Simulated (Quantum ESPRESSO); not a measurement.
# Magnetic state of BaMn2As2 from several starts, part 2 of 2

Aim: find out which collinear order of BaMn2As2 costs least.

Quantum ESPRESSO 7.5; LDA; plane waves with GBRV 1.5 LDA potentials, no spin-orbit coupling.

So far, absolute magnetization (μB): step 2 (run 1 (ferro ++)) 7.67.

## Step 3: Run 2 (antiferro +−)

pw.in reads:

```
&CONTROL
  calculation = 'scf'
  prefix = 'pwscf'
  outdir = './tmp'
  pseudo_dir = './pseudo'
  disk_io = 'nowf'
/
&SYSTEM
  ibrav = 0
  nat = 5
  ntyp = 4
  ecutwfc = 40
  ecutrho = 280
  nbnd = 34
  occupations = 'smearing'
  smearing = 'fd'
  degauss = 0.00734986
  nspin = 2
  starting_magnetization(1) = 0
  starting_magnetization(2) = 0.2333
  starting_magnetization(3) = -0.2333
  starting_magnetization(4) = 0
/
&ELECTRONS
  conv_thr = 1d-08
  electron_maxstep = 150
  mixing_beta = 0.3
/
ATOMIC_SPECIES
Ba    137.3270 ba_lda_v1.uspp.F.UPF
Mn1    54.9380 mn_lda_v1.5.uspp.F.UPF
Mn2    54.9380 mn_lda_v1.5.uspp.F.UPF
As     74.9216 as_lda_v1.uspp.F.UPF
CELL_PARAMETERS angstrom
  -2.1318397545    2.1318397545    6.6904855244
   2.1318397545   -2.1318397545    6.6904855244
   2.1318397545    2.1318397545   -6.6904855244
ATOMIC_POSITIONS crystal
Ba      0.0000000000    0.0000000000    0.0000000000
Mn1     0.7500000000    0.2500000000    0.5000000000
Mn2     0.2500000000    0.7500000000    0.5000000000
As      0.6380767200    0.6380767200    0.0000000000
As      0.3619232800    0.3619232800    0.0000000000
K_POINTS automatic
8 8 8 0 0 0
```

Launch:

```bash
OMP_NUM_THREADS=1 mpirun -n 4 pw.x -nk 4 -in pw.in > pw.out
```

Output:

```text
[banner, memory and clock lines left out]
Program PWSCF v.7.5 starts

     Message from routine setup:
     using ibrav=0 with symmetry is DISCOURAGED, use correct ibrav instead

     bravais-lattice index     =            0
     lattice parameter (alat)  =      13.8676  a.u.
     unit-cell volume          =     820.7735 (a.u.)^3
     number of atoms/cell      =            5
     number of atomic types    =            4
     number of electrons       =        50.00
     number of Kohn-Sham states=           34
     kinetic-energy cutoff     =      40.0000  Ry
     charge density cutoff     =     280.0000  Ry
     scf convergence threshold =      1.0E-08
     mixing beta               =       0.3000
     number of iterations used =            8  plain     mixing
     Exchange-correlation= SLA  PZ   NOGX NOGC
                           (   1   1   0   0   0   0   0)

     celldm(1)=  13.867561  celldm(2)=   0.000000  celldm(3)=   0.000000
     celldm(4)=   0.000000  celldm(5)=   0.000000  celldm(6)=   0.000000

     crystal axes: (cart. coord. in units of alat)
               a(1) = (  -0.290505   0.290505   0.911709 )
               a(2) = (   0.290505  -0.290505   0.911709 )
               a(3) = (   0.290505   0.290505  -0.911709 )

     reciprocal axes: (cart. coord. in units 2 pi/alat)
               b(1) = ( -0.000000  1.721142  0.548420 )
               b(2) = (  1.721142 -0.000000  0.548420 )
               b(3) = (  1.721142  1.721142  0.000000 )

     PseudoPot. # 1 for Ba read from file:
     ba_lda_v1.uspp.F.UPF
     Pseudo is Ultrasoft + core correction, Zval = 10.0

     PseudoPot. # 2 for Mn read from file:
     mn_lda_v1.5.uspp.F.UPF
     Pseudo is Ultrasoft + core correction, Zval = 15.0

     PseudoPot. # 3 for Mn read from file:
     mn_lda_v1.5.uspp.F.UPF
     Pseudo is Ultrasoft + core correction, Zval = 15.0

     PseudoPot. # 4 for As read from file:
     as_lda_v1.uspp.F.UPF
     Pseudo is Ultrasoft + core correction, Zval =  5.0

     atomic species   valence    mass     pseudopotential
     Ba               10.00   137.32700     Ba( 1.00)
     Mn1              15.00    54.93800     Mn( 1.00)
     Mn2              15.00    54.93800     Mn( 1.00)
     As                5.00    74.92160     As( 1.00)

     Starting magnetic structure
     atomic species   magnetization
     Ba              0.000
     Mn1             0.233
     Mn2            -0.233
     As              0.000

      8 Sym. Ops. (no inversion) found

   Cartesian axes

     site n.     atom                  positions (alat units)
         1        Ba     tau(   1) = (   0.0000000   0.0000000   0.0000000  )
         2        Mn1    tau(   2) = (   0.0000000   0.2905048   0.4558547  )
         3        Mn2    tau(   3) = (   0.2905048   0.0000000   0.4558547  )
         4        As     tau(   4) = (  -0.0000000  -0.0000000   1.1634810  )
         5        As     tau(   5) = (  -0.0000000  -0.0000000   0.6599377  )

     number of k points=    59  Fermi-Dirac smearing, width (Ry)=  0.0073
                       cart. coord. in units 2pi/alat
        k(    1) = (   0.0000000   0.0000000   0.0000000), wk =   0.0019531
        k(    2) = (   0.2151427   0.2151427   0.0000000), wk =   0.0078125
        k(    3) = (   0.4302855   0.4302855   0.0000000), wk =   0.0078125
        k(    4) = (   0.6454282   0.6454282   0.0000000), wk =   0.0078125
        k(    5) = (  -0.8605710  -0.8605710   0.0000000), wk =   0.0039062
        [... 54 further k-points ...]

     Dense  grid:    64911 G-vectors     FFT dimensions: (  75,  75,  75)

     Smooth grid:    28015 G-vectors     FFT dimensions: (  60,  60,  60)

     Check: negative core charge=   -0.000019
     Generating pointlists ...
     new r_m :   0.1988 (alat units)  2.7563 (a.u.) for type    1
     new r_m :   0.1464 (alat units)  2.0309 (a.u.) for type    2
     new r_m :   0.1464 (alat units)  2.0309 (a.u.) for type    3
     new r_m :   0.1464 (alat units)  2.0309 (a.u.) for type    4

     Initial potential from superposition of free atoms

     starting charge      48.9867, renormalised to      50.0000

     negative rho (up, down):  5.027E-02 5.027E-02
     Starting wfcs are   47 randomized atomic wfcs

     Self-consistent Calculation

     iteration #  1     ecut=    40.00 Ry     beta= 0.30
     Davidson diagonalization with overlap
     ethr =  1.00E-02,  avg # of iterations =  2.0

     negative rho (up, down):  4.853E-02 4.853E-02

     total energy              =    -572.17792678 Ry
     estimated scf accuracy    <       1.24874754 Ry

     total magnetization       =     0.00 Bohr mag/cell
     absolute magnetization    =     7.26 Bohr mag/cell

     iteration #  2     ecut=    40.00 Ry     beta= 0.30
     Davidson diagonalization with overlap
     ethr =  2.50E-03,  avg # of iterations =  2.8

     negative rho (up, down):  4.811E-02 4.811E-02

     total energy              =    -572.23733458 Ry
     estimated scf accuracy    <       1.78522476 Ry

     total magnetization       =     0.00 Bohr mag/cell
     absolute magnetization    =     6.16 Bohr mag/cell

     [... further iterations left out ...]

     iteration # 15     ecut=    40.00 Ry     beta= 0.30
     Davidson diagonalization with overlap
     ethr =  1.53E-10,  avg # of iterations =  2.0

     negative rho (up, down):  4.536E-02 4.536E-02

     total energy              =    -572.48943821 Ry
     estimated scf accuracy    <       0.00000001 Ry

     total magnetization       =     0.00 Bohr mag/cell
     absolute magnetization    =     7.88 Bohr mag/cell

     iteration # 16     ecut=    40.00 Ry     beta= 0.30
     Davidson diagonalization with overlap
     ethr =  2.38E-11,  avg # of iterations =  3.8

     negative rho (up, down):  4.536E-02 4.536E-02

     Magnetic moment per site  (integrated on atomic sphere of radius R)
     atom   1 (R=0.199)  charge=  8.0022  magn= -0.0000
     atom   2 (R=0.146)  charge= 13.3195  magn=  3.5546
     atom   3 (R=0.146)  charge= 13.3195  magn= -3.5546
     atom   4 (R=0.146)  charge=  3.0810  magn= -0.0000
     atom   5 (R=0.146)  charge=  3.0810  magn= -0.0000

     End of self-consistent calculation

     Number of k-points >= 100: set verbosity='high' to print the bands.

     the Fermi energy is     8.8697 ev

!    total energy              =    -572.48943821 Ry
     estimated scf accuracy    <          5.8E-09 Ry
     smearing contrib. (-TS)   =      -0.00211609 Ry
     internal energy E=F+TS    =    -572.48732211 Ry

     The total energy is F=E-TS. E is the sum of the following terms:
     one-electron contribution =    -374.93329924 Ry
     hartree contribution      =     203.76258281 Ry
     xc contribution           =    -142.44112145 Ry
     ewald contribution        =    -258.87548423 Ry

     total magnetization       =     0.00 Bohr mag/cell
     absolute magnetization    =     7.88 Bohr mag/cell

     convergence has been achieved in  16 iterations
```

The job ended after 2.8 min (4 MPI ranks of Intel Xeon Platinum 8375C at 2.90GHz (Ice Lake), shared host; peak memory 0.87 GiB; 11 min of CPU time).

Spin moment in the atom's sphere by atom:

| atom | spin moment in the atom's sphere (μB) |
| --- | --- |
| Ba1 | 0.00 |
| Mn2 | 3.55 |
| Mn3 | -3.55 |
| As4 | 0.00 |
| As5 | 0.00 |

Read from the output:

```
smearing term TS       : 0.02879 eV
magnetization          : 0 μB
absolute magnetization : 7.883 μB
final state            : antiferromagnetic
```

Spin density in the ac plane of the conventional cell at fractional y = 0.000, with atoms of Ba and Mn and As within 0.2 Å of it.

Values in e/Å³, 24 rows by 14 columns, each cell a mean:
```
 0.0  0.0  0.0  0.0  0.0  0.0  0.0  0.0  0.0  0.0  0.0  0.0  0.0  0.0
 0.0  0.0  0.0  0.0  0.0  0.0  0.0  0.0  0.0  0.0  0.0  0.0  0.0  0.0
 0.0  0.0  0.0  0.0  0.0  0.0  0.0  0.0  0.0  0.0  0.0  0.0  0.0  0.0
 0.0  0.0  0.0  0.0  0.0  0.0  0.0  0.0  0.0  0.0  0.0  0.0  0.0  0.0
 0.0  0.0  0.0  0.0  0.1  0.3  0.5  0.7  0.4  0.2  0.1  0.0  0.0  0.0
 0.0  0.0  0.0  0.1  0.3  1.2  3.7  4.6  2.4  0.6  0.1  0.0  0.0  0.0
 0.0  0.0  0.0  0.0  0.2  0.8  2.7  3.4  1.7  0.4  0.1  0.0  0.0  0.0
 0.0  0.0  0.0  0.0  0.0  0.1  0.2  0.3  0.2  0.1  0.0  0.0  0.0  0.0
 0.0  0.0  0.0  0.0  0.0  0.0  0.0  0.0  0.0  0.0  0.0  0.0  0.0  0.0
 0.0  0.0  0.0  0.0  0.0  0.0  0.0  0.0  0.0  0.0  0.0  0.0  0.0  0.0
 0.0  0.0  0.0  0.0  0.0  0.0  0.0  0.0  0.0  0.0  0.0  0.0  0.0  0.0
 0.0  0.0  0.0  0.0  0.0  0.0  0.0  0.0  0.0  0.0  0.0  0.0  0.0  0.0
 0.0  0.0  0.0  0.0  0.0  0.0  0.0  0.0  0.0  0.0  0.0  0.0  0.0  0.0
 0.0  0.0  0.0  0.0  0.0  0.0  0.0  0.0  0.0  0.0  0.0  0.0  0.0  0.0
 0.0  0.0  0.0  0.0  0.0  0.0  0.0  0.0  0.0  0.0  0.0  0.0  0.0  0.0
 0.0  0.0  0.0  0.0  0.0  0.0  0.0  0.0  0.0  0.0  0.0  0.0  0.0  0.0
 0.0  0.0  0.0  0.0 -0.1 -0.2 -0.5 -0.7 -0.4 -0.1  0.0  0.0  0.0  0.0
 0.0  0.0  0.0 -0.1 -0.3 -1.2 -3.8 -4.7 -2.5 -0.6 -0.1  0.0  0.0  0.0
 0.0  0.0  0.0 -0.1 -0.2 -0.8 -2.5 -3.3 -1.6 -0.5 -0.1  0.0  0.0  0.0
 0.0  0.0  0.0  0.0 -0.1 -0.1 -0.2 -0.3 -0.2 -0.1  0.0  0.0  0.0  0.0
 0.0  0.0  0.0  0.0  0.0  0.0  0.0  0.0  0.0  0.0  0.0  0.0  0.0  0.0
 0.0  0.0  0.0  0.0  0.0  0.0  0.0  0.0  0.0  0.0  0.0  0.0  0.0  0.0
 0.0  0.0  0.0  0.0  0.0  0.0  0.0  0.0  0.0  0.0  0.0  0.0  0.0  0.0
 0.0  0.0  0.0  0.0  0.0  0.0  0.0  0.0  0.0  0.0  0.0  0.0  0.0  0.0
```
Columns run along a (4.3 Å), rows up along c (13.4 Å), edges of the conventional cell, whose origin can differ from the input's. Atoms in or near the plane, at fractional coordinates: Ba at (0.00, 0.00), Mn at (0.50, 0.75), Mn at (0.50, 0.25), As at (0.00, 0.64), As at (0.00, 0.36).

Valence density in the ac plane of the conventional cell at fractional y = 0.000, with atoms of Ba and Mn and As within 0.2 Å of it. It is the smooth field of the valence electrons, not physical close to the nuclei.

Ten steps, logarithmic in the rise over the least value, from '0' (-1 e/Å³) to '9' (15 e/Å³), each cell a mean:
```
45543333334554
55433333333445
33333333333333
33333333333333
33333466543333
33334799964333
44444799854444
44444444444444
64444333334444
44443333333444
44333333333344
33333333333333
33333333333333
44433333333344
44443333334444
54444333334444
44444466544444
33344799964333
33334799854333
33333444433333
33333333333333
43333333333334
55443333333455
04543333334553
```
Columns run along a (4.3 Å), rows up along c (13.4 Å), edges of the conventional cell, whose origin can differ from the input's. Atoms in or near the plane, at fractional coordinates: Ba at (0.00, 0.00), Mn at (0.50, 0.75), Mn at (0.50, 0.25), As at (0.00, 0.64), As at (0.00, 0.36).

## Step 4: Start 3: antiferro q=(0,1/2,0) +−+−

This order needs a doubled cell of 10 atoms. The wavevector q is in fractions of the reciprocal vectors of the crystal's primitive cell, as the cells of these inputs are built from it; moments change sign between cells as cos(2π q·R).

pw.in reads:

```
&CONTROL
  calculation = 'scf'
  prefix = 'pwscf'
  outdir = './tmp'
  pseudo_dir = './pseudo'
  disk_io = 'nowf'
/
&SYSTEM
  ibrav = 0
  nat = 10
  ntyp = 4
  ecutwfc = 40
  ecutrho = 280
  nbnd = 64
  occupations = 'smearing'
  smearing = 'fd'
  degauss = 0.00734986
  nspin = 2
  starting_magnetization(1) = 0
  starting_magnetization(2) = 0.2333
  starting_magnetization(3) = -0.2333
  starting_magnetization(4) = 0
/
&ELECTRONS
  conv_thr = 2d-08
  electron_maxstep = 150
  mixing_beta = 0.3
/
ATOMIC_SPECIES
Ba    137.3270 ba_lda_v1.uspp.F.UPF
Mn1    54.9380 mn_lda_v1.5.uspp.F.UPF
Mn2    54.9380 mn_lda_v1.5.uspp.F.UPF
As     74.9216 as_lda_v1.uspp.F.UPF
CELL_PARAMETERS angstrom
  -2.1318397545    2.1318397545    6.6904855244
   4.2636795090   -4.2636795090   13.3809710488
   2.1318397545    2.1318397545   -6.6904855244
ATOMIC_POSITIONS crystal
Ba      0.0000000000    0.0000000000    0.0000000000
Ba      0.0000000000    0.5000000000    0.0000000000
Mn1     0.7500000000    0.1250000000    0.5000000000
Mn2     0.7500000000    0.6250000000    0.5000000000
Mn1     0.2500000000    0.3750000000    0.5000000000
Mn2     0.2500000000    0.8750000000    0.5000000000
As      0.6380767200    0.3190383600    0.0000000000
As      0.6380767200    0.8190383600    0.0000000000
As      0.3619232800    0.1809616400    0.0000000000
As      0.3619232800    0.6809616400    0.0000000000
K_POINTS automatic
8 4 8 0 0 0
```

Output:

```text
     [... lines left out ...]
Program PWSCF v.7.5 starts
     [... lines left out ...]
     number of atoms/cell      =           10
     [... lines left out ...]
     number of electrons       =       100.00
     number of Kohn-Sham states=           64
     kinetic-energy cutoff     =      40.0000  Ry
     charge density cutoff     =     280.0000  Ry
     scf convergence threshold =      2.0E-08
     [... lines left out ...]
      4 Sym. Ops., with inversion, found ( 2 have fractional translation)
     [... lines left out ...]
     number of k points=    78  Fermi-Dirac smearing, width (Ry)=  0.0073
     [... lines left out ...]
     iteration # 16     ecut=    40.00 Ry     beta= 0.30
     [... lines left out ...]
     Magnetic moment per site  (integrated on atomic sphere of radius R)
     atom   1 (R=0.199)  charge=  8.0094  magn=  0.0000
     atom   2 (R=0.199)  charge=  8.0094  magn=  0.0000
     atom   3 (R=0.146)  charge= 13.3251  magn=  3.5027
     atom   4 (R=0.146)  charge= 13.3251  magn= -3.5027
     atom   5 (R=0.146)  charge= 13.3251  magn=  3.5027
     atom   6 (R=0.146)  charge= 13.3251  magn= -3.5027
     atom   7 (R=0.146)  charge=  3.0743  magn= -0.0077
     atom   8 (R=0.146)  charge=  3.0743  magn=  0.0077
     atom   9 (R=0.146)  charge=  3.0743  magn= -0.0077
     atom  10 (R=0.146)  charge=  3.0743  magn=  0.0077
     [... lines left out ...]
     the Fermi energy is     8.8192 ev
!    total energy              =   -1144.93411682 Ry
     estimated scf accuracy    <          3.1E-09 Ry
     smearing contrib. (-TS)   =      -0.01552304 Ry
     [... lines left out ...]
     total magnetization       =    -0.00 Bohr mag/cell
     absolute magnetization    =    15.55 Bohr mag/cell
     convergence has been achieved in  16 iterations
```

Wall time 16 min (4 MPI ranks); peak memory 2.6 GiB.

Spin moment in the atom's sphere by atom:

| atom | spin moment in the atom's sphere (μB) |
| --- | --- |
| Ba1 | 0.00 |
| Ba2 | 0.00 |
| Mn3 | 3.50 |
| Mn4 | -3.50 |
| Mn5 | 3.50 |
| Mn6 | -3.50 |
| As7 | -0.01 |
| As8 | 0.01 |
| As9 | -0.01 |
| As10 | 0.01 |

Read from the output:

```
smearing term TS       : 0.2112 eV
magnetization          : 0 μB
absolute magnetization : 15.55 μB
final state            : antiferromagnetic
```

## Step 5: Run 4 (no spin polarisation)

pw.in reads:

```
&CONTROL
  calculation = 'scf'
  prefix = 'pwscf'
  outdir = './tmp'
  pseudo_dir = './pseudo'
  disk_io = 'nowf'
/
&SYSTEM
  ibrav = 0
  nat = 5
  ntyp = 3
  ecutwfc = 40
  ecutrho = 280
  nbnd = 34
  occupations = 'smearing'
  smearing = 'fd'
  degauss = 0.00734986
/
&ELECTRONS
  conv_thr = 1d-08
  electron_maxstep = 150
  mixing_beta = 0.3
/
ATOMIC_SPECIES
Ba    137.3270 ba_lda_v1.uspp.F.UPF
Mn     54.9380 mn_lda_v1.5.uspp.F.UPF
As     74.9216 as_lda_v1.uspp.F.UPF
CELL_PARAMETERS angstrom
  -2.1318397545    2.1318397545    6.6904855244
   2.1318397545   -2.1318397545    6.6904855244
   2.1318397545    2.1318397545   -6.6904855244
ATOMIC_POSITIONS crystal
Ba      0.0000000000    0.0000000000    0.0000000000
Mn      0.7500000000    0.2500000000    0.5000000000
Mn      0.2500000000    0.7500000000    0.5000000000
As      0.6380767200    0.6380767200    0.0000000000
As      0.3619232800    0.3619232800    0.0000000000
K_POINTS automatic
8 8 8 0 0 0
```

Output:

```text
     [... lines left out ...]
Program PWSCF v.7.5 starts
     [... lines left out ...]
     number of atoms/cell      =            5
     [... lines left out ...]
     number of electrons       =        50.00
     number of Kohn-Sham states=           34
     kinetic-energy cutoff     =      40.0000  Ry
     charge density cutoff     =     280.0000  Ry
     scf convergence threshold =      1.0E-08
     [... lines left out ...]
     16 Sym. Ops., with inversion, found
     [... lines left out ...]
     number of k points=    59  Fermi-Dirac smearing, width (Ry)=  0.0073
     [... lines left out ...]
     iteration # 13     ecut=    40.00 Ry     beta= 0.30
     [... lines left out ...]
     the Fermi energy is     8.5681 ev
!    total energy              =    -572.35537041 Ry
     estimated scf accuracy    <          3.4E-09 Ry
     smearing contrib. (-TS)   =      -0.02344356 Ry
     [... lines left out ...]
     convergence has been achieved in  13 iterations
```

Elapsed: 71 s, on 4 MPI ranks; peak memory 0.87 GiB; 4.7 min of CPU time.

Numbers from this step:

* smearing term TS: 0.3190 eV
* final state: non-magnetic (no spin polarisation)

## Step 6: The states side by side

An order is kept where moments of 0.15 μB or more survive with the typed signs; meshes match where a doubled cell samples the same k points as the first cell.

Orders:

| start | final state | typed order kept | energy over the lowest (meV a seeded atom) | largest site moment (μB) | net moment (μB a cell of the first run) | mesh matched | CPU time (s) |
| --- | --- | --- | --- | --- | --- | --- | --- |
| ferro ++ | ferromagnetic | yes | 326.3 | 3.421 | 7.33 | yes | 542.3 |
| antiferro +- | antiferromagnetic | yes | 0 | 3.555 | 0 | yes | 668.2 |
| antiferro q=(0,1/2,0) +-+- | antiferromagnetic | yes | 152.2 | 3.503 | 0 | yes | 3839 |
| no spin polarisation | non-magnetic | - | 912 | 0 | 0 | yes | 283.2 |

## Step 7: Couplings from the energies

E = −Σ J e·e over ordered pairs of unit vectors, so each pair counts twice. As many shells are taken as there are differences of energy, so the couplings are solved for and no residual tests the model; further shells are folded in, and shells whose pairs keep their relative signs in all orders cancel and are not probed. Couplings from the energies:

| pair | distance (Å) | neighbours an atom | J (meV) |
| --- | --- | --- | --- |
| Mn-Mn | 3.015 | 4 | -40.79 |
| Mn-Mn | 4.264 | 4 | -2.726 |

## Step 8: Outcome

| Item | Value |
| --- | --- |
| lowest state found | antiferromagnetic (from antiferro +-) |
| largest site moment | 3.55 μB |
| next state with moments | antiferromagnetic, 152 meV a seeded atom higher |
| state without moments | 912 meV a seeded atom higher |
| J of the weightiest shell (Mn-Mn, 3.02 Å; E = −Σ J e·e, ordered pairs) | -40.8 meV |

What this shows: The largest moment changes by 3.8 % between the kept orders, as for well localised moments. Only these 4 starts were compared; other wavevectors, canted and longer-period orders were not. A computed site moment is spin alone and hangs on the region that is counted: the program's spheres do not touch and miss the tail of the moment. Measured moments hold any orbital part as well, and belong to the order of the sample, which need not be the order of this run. Energies are free energies at an electronic temperature of 1160 K, which lowers moments and differences where the moments are itinerant.

Comparison with the measured values:

| quantity | measured | in the sphere |
| --- | --- | --- |
| moment (Mn) (μB) | 3.88 | 3.55 (-8.4 %) |

Measured values from arxiv:1110.4969 (2011).

**Verdict.** The moment is off by -8.4 %. No cell relaxation is part of this session.

[Logs and program files are shortened in this print: banners, set-up blocks, solver, clock and traceback lines can be left out without a mark of their own.]

[Logs are printed without paths, hosts, clocks, repeated set-up lines and the standing remarks that a program may print on its own settings, such as how far it seeks lower states.]

[Hosts, paths, dates, database ids (printed as entryN), source tags and the programs' standing remarks are cut or masked in the printed files.]

[Where a cell is said to come from a database of computed structures, the database is the Materials Project.]
